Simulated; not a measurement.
# Lu2CCl2 (layers cut from the bulk crystal): the gap up the ladder of methods, part 2 of 2

Wanted: a ladder of band gaps for Lu2CCl2 (layers cut from the bulk crystal), from density functionals to G0W0.

Density functionals, hybrids and G0W0, plane waves, PAW. Known limits of the many-body steps: finite bands, screening cutoff and k mesh; no spin-orbit coupling in G0W0; screening cutoff under 40 eV in some runs; crude mesh.

So far. Step 5 (PBE0 on the 6×6×1 mesh): Over mesh and listed points the gap is 2.336 eV, from k = Γ to k = (0.500, 0.000, 0.000). The least direct gap found is 2.479 eV, at k = (0.500, 0.000, 0.000). PBE0 against HSE06: 2.336 − 1.653 = +0.683 eV, with the same mesh, files and cutoff, and both edges at the same k points. Step 6 (G0W0@PBEsol, 6×6×1 mesh, 452 empty bands, screening to …): Over all 7 irreducible mesh points the G0W0 gap is 1.541 eV, from k = Γ to k = (0.000, -0.500, 0.000).

In doubt: masses and optical values from hybrid runs of this build are listed as unsure (step 7), which bears on the screening that GW takes from such a start; one-shot GW on d or f shells is unsure (steps 6, 7), so the values of those runs are not to be relied on.

## 7. G0W0@HSE06, 6×6×1 mesh, 210 empty bands, screening to 39 eV

This step: G0W0 on HSE06, plane waves, PAW.

File input.yaml:

```yaml
crystal:
  lattice:
    - [3.5308224587, 0.0, 0.0]
    - [-1.7654112294, 3.0577819455, 0.0]
    - [0.0, 0.0, 35.2]
  atoms:
    - { symbol: Cl, position: [0.2762067727, 0.7237932273, 0.4147911811] }
    - { symbol: Lu, position: [0.9428734393, 0.0571265607, 0.4635571155] }
    - { symbol: C, position: [0.609540106, 0.390459894, 0.5] }
    - { symbol: Lu, position: [0.2762067727, 0.7237932273, 0.5364428845] }
    - { symbol: Cl, position: [0.9428734393, 0.0571265607, 0.5852088189] }
  periodic: [true, true, false]
kpoints:
  mp_grid: { grid: [6, 6, 1] }
hamiltonian:
  xc: hse06
scf:
  occupations: { method: fixed }
gw:
  n_empty_bands: 210
  ecut_chi: 39.0
  qp_bands: [v2, c2]
  qp_kpoints: band_edges
  screening: { model: contour_deformation }
```

Run with:

```
dft run input.yaml --threads 4 --pin off --max-ram 17510MiB --backend cpu --events-out ev --progress --plain --runs-dir out
```

Numbers of over 12 decimals in the logs are rounded to 6 here.

The log of the run:

```text
[...]
Crystal: 5 atoms, lattice volume = 380.036 Å³
Basis set: ecut = 420 eV, 7383 PW (Γ)
Bands: 41, of which v1, the nominal top of the filled ones, is band 34 counted from 1 (33 counted from 0)
Symmetry: 12 space group operations
[...]
k-points: 7 of 36
[...]
SCF iter   1: F=—  HF=-31882.364341 eV  |F-HF|=—  |Δ(HF+E_count)|=         —  Δρ=1.83e-3  dr2=1.59e-2  ethr=1.77e-3  ⟨swp⟩=13.1  Hψ=1519  notcnv=0
[...]
1    35     -2.8160    -8.6937    -3.6286   -13.0016  0.7799    -2.1174    -2.1367  root
     1    36     -1.3582    -8.4732    -3.7473   -12.9240  0.7779    -0.6366    -0.6547  root
[...]
6    33     -7.8053   -18.0337     2.5877   -15.6508  0.7338    -7.6023    -7.6005  root
     6    34     -6.7133   -17.7882     2.2828   -15.6953  0.7557    -6.5245    -6.5234  root
     6    35     -1.4521    -8.8368    -3.8930   -13.4184  0.7628    -0.7418    -0.7635  root
     6    36     -1.0010    -9.3119    -3.9815   -13.9861  0.7415    -0.2910    -0.3084  root
[key lines of the parts left out:]
Free energy (F): -31883.770430 eV
Fermi energy:    -6.169884 eV
```

Wall time 5.6 min (4 threads of Arm Neoverse V2, shared host); peak memory 8.8 GiB; 21 min of CPU time.

This step gave:

```
bands summed                                    : 244
plane waves in the screening matrix             : 197
G0W0 gap over the corrected points              : 2.088 eV
k of the valence top                            : 0, 0, 0
k of the conduction bottom                      : 0, -0.5, 0
starting gap on the mesh                        : 1.653 eV
Z at the valence top                            : 0.7638
Z at the conduction bottom                      : 0.7907
least direct G0W0 gap over the corrected points : 2.184 eV
```

Over all 7 irreducible mesh points the G0W0 gap is 2.088 eV, from k = Γ to k = (0.000, -0.500, 0.000). The HSE06 gap of this run on the mesh is 1.653 eV. The two states that bound the G0W0 gap lie that far apart at the start, so the correction of the gap is 2.088 − 1.653 = +0.435 eV. G0W0@HSE06 against G0W0@PBEsol with 244 bands (a further run, in the table below): 2.088 − 1.481 = +0.607 eV, with the same mesh, files and cutoffs, and both edges at the same k points.

## 8. All levels together

Each gap is the least one over the points named; times are wall times on shared hosts, not benchmarks. A G0W0 time includes the run's own self-consistent start. Runs with listed points see these and the mesh alone, so an edge that moves elsewhere is missed. Rows marked * are further runs, not shown as steps, whose inputs differ from the G0W0 step on the same start in the columns given; solver thresholds can differ too. Rows marked ? have an edge level that the program doubts. Symmetry makes (0.500, 0.000, 0.000) and (0.000, -0.500, 0.000) one point.

```csv
level,mesh,"files, cutoff","bands summed, screening",points,gap (eV),valence top,conduction bottom,least direct gap (eV),time
PBEsol,6×6×1,"soft_2 PAW, 420 eV",-,mesh and path,0.753,Γ,"(0.500, 0.000, 0.000)",0.883,5.6 s
PBEsol+SOC,9×9×1,"soft_2 PAW, 420 eV",-,mesh and path,0.738,Γ,"(0.500, 0.000, 0.000)",0.855,93 s
HSE06,6×6×1,"soft_2 PAW, 420 eV",-,mesh and listed points,1.653,Γ,"(0.500, 0.000, 0.000)",1.798,1.8 min
PBE0,6×6×1,"soft_2 PAW, 420 eV",-,mesh and listed points,2.336,Γ,"(0.500, 0.000, 0.000)",2.479,94 s
G0W0@PBEsol*?,6×6×1,"soft_2 PAW, 420 eV","108, 19.5 eV",all 7 irreducible mesh points,1.532,Γ,"(0.000, -0.500, 0.000)",1.540,33 s
G0W0@PBEsol*,6×6×1,"soft_2 PAW, 420 eV","244, 39 eV",all 7 irreducible mesh points,1.481,Γ,"(0.000, -0.500, 0.000)",1.538,76 s
G0W0@PBEsol,6×6×1,"soft_2 PAW, 420 eV","486, 65 eV",all 7 irreducible mesh points,1.541,Γ,"(0.000, -0.500, 0.000)",1.617,4 min
G0W0@PBEsol*,6×6×1,"soft_2 PAW, 420 eV","864, 97.5 eV",all 7 irreducible mesh points,1.583,Γ,"(0.000, -0.500, 0.000)",1.673,13 min
G0W0@PBEsol*,9×9×1,"soft_2 PAW, 420 eV","244, 39 eV",11 of 12 irreducible mesh points,1.649,Γ,"(0.000, 0.444, 0.000)",1.699,3.6 min
G0W0@PBEsol*,3×3×1,"soft_2 PAW, 420 eV","244, 39 eV",all 3 irreducible mesh points,1.643,Γ,"(0.000, 0.333, 0.000)",1.768,16 s
G0W0@HSE06,6×6×1,"soft_2 PAW, 420 eV","244, 39 eV",all 7 irreducible mesh points,2.088,Γ,"(0.000, -0.500, 0.000)",2.184,5.6 min
```

## 9. Results

| Item | Value |
| --- | --- |
| PBEsol, over mesh and path | 0.753 eV |
| PBEsol+SOC, over mesh and path | 0.738 eV |
| HSE06, over mesh and listed points | 1.653 eV |
| PBE0, over mesh and listed points | 2.336 eV |
| G0W0@PBEsol (486 bands, 6×6×1), over all 7 irreducible mesh points | 1.541 eV |
| G0W0@HSE06, over all 7 irreducible mesh points | 2.088 eV |
| known limits | finite bands, screening cutoff and k mesh; no spin-orbit coupling in G0W0; screening cutoff under 40 eV in some runs; crude mesh |

In words: The rows run from 0.738 eV (PBEsol+SOC) to 2.336 eV (PBE0). They differ in mesh, bands and screening cutoff of G0W0 and the points over which the gap was sought as well as in level, so only pairs that share these are like for like. HSE06 against PBEsol: 1.653 − 0.753 = +0.900 eV, with the same mesh, files and cutoff, and both edges at the same k points. PBE0 against HSE06: 2.336 − 1.653 = +0.683 eV, with the same mesh, files and cutoff, and both edges at the same k points. G0W0@HSE06 against G0W0@PBEsol with 244 bands: 2.088 − 1.481 = +0.607 eV, with the same mesh, files and cutoffs, and both edges at the same k points. G0W0@PBEsol (486 bands, 6×6×1) moves the gap of its own start on the mesh by 1.541 − 0.753 = +0.788 eV, between the same two levels. Both edges that PBEsol shows over mesh and path lie at k points where levels were corrected. Levels at other points were not corrected, so a lower G0W0 gap elsewhere in the zone is not ruled out. G0W0@HSE06 moves the gap of its own start on the mesh by 2.088 − 1.653 = +0.435 eV, between the same two levels. Both edges that HSE06 shows over mesh and listed points lie at k points where levels were corrected. Levels at other points were not corrected, so a lower G0W0 gap elsewhere in the zone is not ruled out. What spin-orbit coupling does to the G0W0 levels was not computed, so no sum with the G0W0 gap is formed. For G0W0@PBEsol: from 108 bands and 19.5 eV to 864 bands and 97.5 eV the gap moves by 1.583 − 1.532 = +0.051 eV (rung by rung 1.532, 1.481, 1.541, 1.583 eV); bands and screening cutoff rise together, so their parts are not told apart. A line in one over the bands through the two highest rungs gives 1.583 + (1.583 − 1.541) × 486 / (864 − 486) = 1.637 eV, and through the pair below 1.541 + (1.541 − 1.481) × 244 / (486 − 244) = 1.601 eV. The two differ by 0.036 eV, not under the 0.030 eV asked, so the law does not hold well over these rungs and the limit is not known. The other G0W0 rows are shown at one basis each (244 bands), so their distance from the limit is not known here. With the 9×9×1 mesh in place of the 6×6×1 mesh and all else as in the G0W0@PBEsol row with 244 bands, the gap differs by 1.649 − 1.481 = +0.168 eV, and that of the start by 0.813 − 0.753 = +0.060 eV; an edge lies at another k point, so this need not be the shift of one pair of states. With the 3×3×1 mesh in place of the 6×6×1 mesh and all else as in the G0W0@PBEsol row with 244 bands, the gap differs by 1.643 − 1.481 = +0.162 eV, and that of the start by 1.136 − 0.753 = +0.383 eV; an edge lies at another k point, so this need not be the shift of one pair of states. The G0W0 runs are scalar-relativistic. The cell holds Lu; where the f levels lie against the gap was not analysed here. G0W0 is shown with one set of atomic data (soft_2 PAW), so the error from the files is not known here. A screening cutoff under 40 eV is crude: G0W0@HSE06 with 244 bands at 39 eV, G0W0@PBEsol with 108 bands at 19.5 eV and G0W0@PBEsol with 244 bands at 39 eV. The 3×3×1 mesh is crude for this cell: the images of its supercell lie only 11 Å apart.

[Paths, hosts, dates, memory and timing lines, banners, echoed tables and standing remarks are left out of the program output.]

[Logs are printed without paths, hosts, clocks, repeated set-up lines and the standing remarks that a program may print on its own settings, such as how far it seeks lower states.]

[Runs of the session that timed out or met a known fault of the program may be left out.]

[Cells called generated may have been cut or substituted from an entry of the Crystallography Open Database or the Materials Project.]

[Hosts, paths, dates, database ids (printed as entryN), source tags and the programs' standing remarks are cut or masked in the printed files.]
